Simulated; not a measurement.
**MnBiO3: which magnetic order is lowest**

Does MnBiO3 prefer parallel or opposed moments?

Main program and level: unnamed code; PBEsol with U = 4 eV on Mn d; plane-wave spin-polarised DFT, collinear, default PAW files, self-consistent single point.

### Step 1. The starting structure

It takes space group C2/c (No. 15, monoclinic). Conventional cell: a = 9.513 Å, b = 5.594 Å, c = 9.836 Å, α = 90.00°, β = 110.37°, γ = 90.00°. Nearest to Mn lie 6 O at 1.92 to 2.18 Å. Nearest to Mn lie 6 O at 1.92 to 2.21 Å. Nearest to Bi lie 5 O at 2.22 to 2.69 Å. Nearest to O lie 2 Mn at 1.92 to 2.18 Å and 2 Bi at 2.26 to 2.45 Å. O has 2 Mn at 1.96 to 1.98 Å and 2 Bi at 2.22 to 2.69 Å nearest. Nearest to O lie 2 Mn at 1.92 to 2.21 Å and 1 Bi at 2.22 Å. Farther neighbours and most contacts between anions are not listed.

### Step 2. Run 1 (ferro ++++)

The density is converged from the given moments; the state reached depends on that start.

All moments start parallel, the simplest order.

File input.yaml:

```yaml
crystal:
  lattice:
    - [4.7565, -2.79705, 0.0]
    - [4.7565, 2.79705, 0.0]
    - [-3.4237270753, 0.0, 9.2208995718]
  atoms:
    - { symbol: Mn, position: [0.2144, 0.7856, 0.25], spin: 4.5 }
    - { symbol: Mn, position: [0.7856, 0.2144, 0.75], spin: 4.5 }
    - { symbol: Mn, position: [0.0, 0.5, 0.5], spin: 4.5 }
    - { symbol: Mn, position: [0.5, 0.0, 0.0], spin: 4.5 }
    - { symbol: Bi, position: [0.64497, 0.08343, 0.37326] }
    - { symbol: Bi, position: [0.91657, 0.35503, 0.12674] }
    - { symbol: Bi, position: [0.35503, 0.91657, 0.62674] }
    - { symbol: Bi, position: [0.08343, 0.64497, 0.87326] }
    - { symbol: O, position: [0.9227, 0.2737, 0.581] }
    - { symbol: O, position: [0.7263, 0.0773, 0.919] }
    - { symbol: O, position: [0.0773, 0.7263, 0.419] }
    - { symbol: O, position: [0.2737, 0.9227, 0.081] }
    - { symbol: O, position: [0.1, 0.188, 0.332] }
    - { symbol: O, position: [0.812, 0.9, 0.168] }
    - { symbol: O, position: [0.9, 0.812, 0.668] }
    - { symbol: O, position: [0.188, 0.1, 0.832] }
    - { symbol: O, position: [0.5799, 0.7151, 0.369] }
    - { symbol: O, position: [0.2849, 0.4201, 0.131] }
    - { symbol: O, position: [0.4201, 0.2849, 0.631] }
    - { symbol: O, position: [0.7151, 0.5799, 0.869] }
magnetization:
  spin_polarized: true
kpoints:
  mp_grid: { grid: [8, 8, 4] }
hamiltonian:
  xc: pbesol
  hubbard: { sites: [{ species: Mn, l: d, u_eff: 4.0 }] }
scf:
  occupations: { method: fermi_dirac, width: 0.02 }
checkpoint:
  write: ground.run
  compress: false
  write_wavefunctions: false
  write_every: 100000
```

Run with:

```bash
$ dft run input.yaml --threads 32 --pin off --max-ram 143360MiB --backend cuda --events-out ev --progress --plain --runs-dir out
```

Numbers of over 12 decimals in the logs are rounded to 6 here.

Log:

```text
Mn: projections on atomic orbitals take those of the free atom [Ne] 3s2 3p6 3d5 4s2, of charge +0.00 (hamiltonian.pseudopotentials.projection_atoms); the dataset's partial waves leave at most 9.0e-7 of an orbital's norm unspanned inside its sphere
Bi: projections on atomic orbitals take those of the free atom [Xe 4f14] 5d10 6s2 6p3, of charge +0.00 (hamiltonian.pseudopotentials.projection_atoms); the dataset's partial waves leave at most 4.7e-5 of an orbital's norm unspanned inside its sphere
O: projections on atomic orbitals take those of the free atom [He] 2s2 2p4, of charge +0.00 (hamiltonian.pseudopotentials.projection_atoms); the dataset's partial waves leave at most 1.9e-8 of an orbital's norm unspanned inside its sphere
Engine: dft, aarch64-unknown-linux-gnu
Pseudopotentials: kind: paw
Pseudopotential: Mn, paw, valence charge 15, recommended cutoff 420 eV (normal), Mn.paw
Pseudopotential: Bi, paw, valence charge 15, recommended cutoff 420 eV (normal), Bi.paw
Pseudopotential: O, paw, valence charge 6, recommended cutoff 420 eV (normal), O.paw
Functional definition: PBEsol
  exchange = pbesol_x
  correlation = pbesol_c
device memory: the entry about to start is reckoned to put 22.3 GiB on a device that reports 182.5 GiB free
GPU FFT provider: cuFFT
GPU libraries: cuBLAS 13.8.1, cuFFT 12.4.0, cuSOLVER 12.3.2
GPU matrix products: emulated (plane waves: as basis.precision tells), large ones in fixed point in workspaces of 1.00 GiB
Crystal: 20 atoms, lattice volume = 245.353 Å³
Basis set: ecut = 420 eV, 4799 PW (Γ)
Bands: 126, of which v1, the nominal top of the filled ones, is band 96 counted from 1 (95 counted from 0)
Symmetry: 4 space group operations
Space group: C2/c (ITA 15), of the structure as read, at distance tolerance 6.3e-5 Å
Magnetic group: BNS 15.85 (UNI 92), of the structure as read, at distance tolerance 6.3e-5 Å
k-points: 78 of 256
Non-local potential: Mn, projectors of the file, l = 0: 3, l = 1: 2, l = 2: 3, l = 3: 1
Non-local potential: Bi, projectors of the file, l = 0: 2, l = 1: 2, l = 2: 2, l = 3: 2
Non-local potential: O, projectors of the file, l = 0: 2, l = 1: 2, l = 2: 1
PAW form: soft (Blöchl's): semilocal exchange-correlation on the pseudo side does not see the compensation charge
PAW frozen core: Mn, regenerated for the run's functional, and the local potential with it (the file was generated under x = pbe(κ = 0.804, μ = 0.219515), c = pbe(β = 0.066725))
PAW frozen core: Bi, regenerated for the run's functional, and the local potential with it (the file was generated under x = pbe(κ = 0.804, μ = 0.219515), c = pbe(β = 0.066725))
PAW frozen core: O, regenerated for the run's functional, and the local potential with it (the file was generated under x = pbe(κ = 0.804, μ = 0.219515), c = pbe(β = 0.066725))
PAW one-centre angular grid: Mn, 590 points (default); XC on 64 Gauss nodes
PAW one-centre angular grid: Bi, 590 points (default); XC on 64 Gauss nodes
PAW one-centre angular grid: O, 110 points (default); XC on 64 Gauss nodes
Initial density: superposition of atomic densities (chi_scale 0.1, normalization cell, long waves kept (reshape's long-wave potential 0.01 eV rms))
Starting moments: Σ|m| = 18 μB on 4 of 20 sites
Initial wavefunctions: pseudopotential atomic-orbital guess
GPU buffer pool allocated for 115200 grid points (all kernels)
GPU transforms: local potential and band sums: pruned to the plane-wave sphere, on 40×40×72
Functional: x = pbesol(κ = 0.804, μ = 0.123457), c = pbesol(β = 0.046)
SCF iter   1: F=—  HF=-71171.450438 eV  |F-HF|=—  |Δ(HF+E_count)|=         —  Δρ=8.55e-2 (↑6.85e-2 ↓8.55e-2)  dr2=6.20e1  dr2_m=4.43e-1  M=16.010 μB ∫|m|=16.656 μB  β_m=0.30  ethr=3.10e-3  ⟨swp⟩=6.0  Hψ=69292  notcnv=0  defer=48
preconditioner: auto → Kerker (q_TF=auto, 2.619 Å⁻¹)  [metal: Δε(μ)=0.001 eV  Ē_g=15.437 eV  σ=0.020 eV  W_gap=0.01  n_scr=66 (ndim 8)  ℏωp=30.0 eV  f_vac=0.000  D(μ)=8.85/eV (n_scr^D=60)]
spin=Collinear: Kerker preconditioning applied to the charge; magnetization (m = ρ↑ − ρ↓) channel mixes plain (no charge-response kernel on spin).
SCF iter   2: F=—  HF=-71163.918363 eV  |F-HF|=—  |Δ(HF+E_count)|=    7.53e0  Δρ=2.77e-2 (↑2.77e-2 ↓2.65e-2)  dr2=6.93e0  dr2_m=5.13e-1  M=16.000 μB ∫|m|=17.534 μB  β_m=1.00  ethr=3.10e-3  ⟨swp⟩=3.1  Hψ=41493  notcnv=0  defer=2503
SCF iter   3: F=—  HF=-71164.154886 eV  |F-HF|=—  |Δ(HF+E_count)|=   2.37e-1  Δρ=1.81e-2 (↑1.81e-2 ↓1.40e-2)  dr2=3.04e0  dr2_m=3.88e-2  M=16.000 μB ∫|m|=17.687 μB  β_m=1.00  ethr=3.10e-3  ⟨swp⟩=2.7  Hψ=24316  notcnv=0  defer=2519
SCF iter   4: F=—  HF=-71163.854673 eV  |F-HF|=—  |Δ(HF+E_count)|=   3.00e-1  Δρ=9.13e-3 (↑9.13e-3 ↓6.23e-3)  dr2=3.32e-1  dr2_m=1.31e-2  M=16.000 μB ∫|m|=17.663 μB  β_m=0.30  ethr=1.58e-3  ⟨swp⟩=3.1  Hψ=33788  notcnv=0  defer=2626
SCF iter   5: F=—  HF=-71164.033027 eV  |F-HF|=—  |Δ(HF+E_count)|=   1.78e-1  Δρ=5.42e-3 (↑5.42e-3 ↓2.81e-3)  dr2=1.14e-1  dr2_m=1.28e-2  M=16.000 μB ∫|m|=17.594 μB  β_m=0.30  ethr=1.73e-4  ⟨swp⟩=2.9  Hψ=30075  notcnv=0  defer=2671
Mixer restart at iter 5: flushing history
spin-set hold released at iteration 5 (site moments contracting): the magnetisation degrees of freedom join the quasi-Newton model from the next iteration; the mixer history was flushed
SCF iter   6: F=—  HF=-71164.139859 eV  |F-HF|=—  |Δ(HF+E_count)|=   1.07e-1  Δρ=4.96e-3 (↑4.96e-3 ↓1.85e-3)  dr2=6.47e-2  dr2_m=1.43e-2  M=16.000 μB ∫|m|=17.534 μB  β_m=0.65  ethr=5.93e-5  ⟨swp⟩=2.6  Hψ=22039  notcnv=0  defer=2675
SCF iter   7: F=—  HF=-71164.323017 eV  |F-HF|=—  |Δ(HF+E_count)|=   1.83e-1  Δρ=3.27e-3 (↑3.27e-3 ↓1.33e-3)  dr2=1.33e-2  dr2_m=9.74e-3  M=16.000 μB ∫|m|=17.272 μB  β_m=0.80  ethr=3.37e-5  ⟨swp⟩=4.1  Hψ=33916  notcnv=0  defer=2676
SCF iter   8: F=—  HF=-71164.332792 eV  |F-HF|=—  |Δ(HF+E_count)|=   9.77e-3  Δρ=1.63e-3 (↑1.63e-3 ↓1.50e-3)  dr2=1.27e-2  dr2_m=1.90e-3  M=16.000 μB ∫|m|=17.186 μB  β_m=0.78  ethr=6.95e-6  ⟨swp⟩=2.5  Hψ=38718  notcnv=0  defer=2716
SCF iter   9: F=—  HF=-71164.332044 eV  |F-HF|=—  |Δ(HF+E_count)|=   7.48e-4  Δρ=5.06e-4 (↑4.09e-4 ↓5.06e-4)  dr2=6.13e-4  dr2_m=3.10e-4  M=16.000 μB ∫|m|=17.148 μB  β_m=0.80  ethr=6.60e-6  ⟨swp⟩=2.6  Hψ=34500  notcnv=0  defer=2715
SCF iter  10: F=—  HF=-71164.332194 eV  |F-HF|=—  |Δ(HF+E_count)|=   1.51e-4  Δρ=2.62e-4 (↑2.62e-4 ↓8.99e-5)  dr2=2.43e-4  dr2_m=3.28e-5  M=16.000 μB ∫|m|=17.130 μB  β_m=0.78  ethr=3.19e-7  ⟨swp⟩=2.2  Hψ=33248  notcnv=0  defer=2716
SCF iter  11: F=—  HF=-71164.332196 eV  |F-HF|=—  |Δ(HF+E_count)|=   1.18e-6  Δρ=9.00e-5 (↑9.00e-5 ↓5.35e-5)  dr2=5.40e-5  dr2_m=4.21e-6  M=16.000 μB ∫|m|=17.121 μB  β_m=0.75  ethr=1.26e-7  ⟨swp⟩=2.0  Hψ=33166  notcnv=0  defer=2716
SCF iter  12: F=—  HF=-71164.332191 eV  |F-HF|=—  |Δ(HF+E_count)|=   4.73e-6  Δρ=3.48e-5 (↑3.48e-5 ↓3.06e-5)  dr2=1.60e-5  dr2_m=2.18e-7  M=16.000 μB ∫|m|=17.121 μB  β_m=0.87  ethr=2.81e-8  ⟨swp⟩=2.0  Hψ=27763  notcnv=0  defer=2716
SCF iter  13: F=—  HF=-71164.332190 eV  |F-HF|=—  |Δ(HF+E_count)|=   7.28e-7  Δρ=2.44e-5 (↑2.44e-5 ↓1.47e-5)  dr2=4.93e-6  dr2_m=1.83e-7  M=16.000 μB ∫|m|=17.121 μB  β_m=0.89  ethr=8.32e-9  ⟨swp⟩=2.0  Hψ=27494  notcnv=0  defer=2716
SCF iter  14: F=—  HF=-71164.332190 eV  |F-HF|=—  |Δ(HF+E_count)|=   3.52e-7  Δρ=1.36e-5 (↑1.36e-5 ↓1.35e-5)  dr2=2.23e-6  dr2_m=2.72e-8  M=16.000 μB ∫|m|=17.121 μB  β_m=0.81  ethr=2.57e-9  ⟨swp⟩=2.0  Hψ=26156  notcnv=0  defer=2716
SCF iter  15: F=—  HF=-71164.332189 eV  |F-HF|=—  |Δ(HF+E_count)|=   3.09e-7  Δρ=7.47e-6 (↑7.47e-6 ↓4.07e-6)  dr2=3.23e-7  dr2_m=1.27e-8  M=16.000 μB ∫|m|=17.121 μB  β_m=0.90  ethr=1.16e-9  ⟨swp⟩=2.0  Hψ=25383  notcnv=0  defer=2716
SCF iter  16: F=-71164.332189 eV  HF=-71164.332189 eV  |F-HF|=2.00e-8  |Δ(HF+E_count)|=   4.76e-8  Δρ=2.49e-6 (↑2.49e-6 ↓1.59e-6)  dr2=2.90e-8  dr2_m=2.18e-9  M=16.000 μB ∫|m|=17.121 μB  ethr=5.21e-11  ⟨swp⟩=2.9  Hψ=39883  notcnv=0
SCF 1 converged in 16 iterations: F = -71164.332189 eV  dr2 = 2.90e-8
  greatest PAW one-centre occupation: 1.002 electrons in one spin orbital (limit 2), on the Mn atom at site 1 (counted from 0), in its partial waves of l = 1
SCF converged after 16 iterations
Magnetization: 16.0000 μB (104.0000 up, 88.0000 down)
Absolute magnetization: 17.1643 μB (∫|ρ↑−ρ↓|, with the PAW one-centre terms)
Spin contamination: 0.3930 ħ² per cell (⟨S²⟩ above its minimum at these occupations)
Per-site moments (μB) at R_I (Å): [(3.368851, 0.791609), (3.368851, 0.791609), (3.410591, 0.792895), (3.410591, 0.792895), (0.0081185, 0.914111), (0.0081185, 0.914111), (0.0081185, 0.914111), (0.0081185, 0.914111), (-0.011392, 0.792895), (-0.011392, 0.792895), (-0.011392, 0.792895), (-0.011392, 0.792895), (-0.044081, 0.809112), (-0.044081, 0.809112), (-0.044081, 0.809112), (-0.044081, 0.809112), (0.000649184, 0.791609), (0.000649184, 0.791609), (0.000649184, 0.791609), (0.000649184, 0.791609)]
Free energy (F): -71164.332189 eV
Harris-Foulkes:  -71164.332189 eV  (|F-HF|=2.00e-8)
Internal energy: -71164.332182 eV  (E = F + TS)
E sigma→0 (E₀):  -71164.332186 eV
Entropy (-TS):   -0.000007 eV (-0.000 meV/atom)
Fermi energy:    11.957870 eV
--- Per-component energies (eV) ---
  E_band       = -1269.998016
  E_kinetic    = 4494.508730
  E_local      = -17607.843801  (includes V_loc(G=0)·N_el)
  E_nonlocal   = 3833.556383
  E_hartree    = 6538.832968
  E_xc         = -1925.652618
  E_vxc        = -2276.584124  (∫ρ·V_xc dr)
  E_hubbard    = 6.321818  (on-site DFT+U / exact-exchange correction)
  E_vhub       = -27.935557  (the Hubbard potential's part of the band-sum identity)
  E_paw        = -48947.435953  (= ΣΔE_a)
  E_vpaw       = -2763.402484  (= ΣTr[D̂ρ^β])
  E_aug_tail   = 0.027110  (compensation charges beyond the density's cutoff)
  E_ewald      = -17558.107884
  E_core_change = 1.461065  (= ΣΔE_core)
  E_smearing   = -0.000007  (= −TS)
  E_closure    = -0.000000  (closes the sum)
  Σ components = -71164.332189   (vs F -71164.332189, Δ=0.00e0)
Occupation matrices written to <dir>
```

Run time: 9 s. Hardware: 1 × NVIDIA GB200 with 32 threads of Arm Neoverse V2, shared host; peak memory 1.9 GiB; 57 s of CPU time.

Site moment by atom:

```tsv
atom	site moment (μB)
Mn1	3.37
Mn2	3.37
Mn3	3.41
Mn4	3.41
Bi5	0.01
Bi6	0.01
Bi7	0.01
Bi8	0.01
O9	-0.01
O10	-0.01
O11	-0.01
O12	-0.01
O13	-0.04
O14	-0.04
O15	-0.04
O16	-0.04
O17	0.00
O18	0.00
O19	0.00
O20	0.00
```

The run ends ferromagnetic, with moments up to 3.41 μB.

[end of part 1 of 3]

[Logs and program files are shortened in this print: banners, set-up blocks, solver, clock and traceback lines can be left out without a mark of their own.]

[Logs are printed without paths, hosts, clocks, repeated set-up lines and the standing remarks that a program may print on its own settings, such as how far it seeks lower states.]

[Hosts, paths, dates, database ids (printed as entryN), source tags and the programs' standing remarks are cut or masked in the printed files.]

[Where a cell is said to come from a database of computed structures, the database is the Materials Project.]
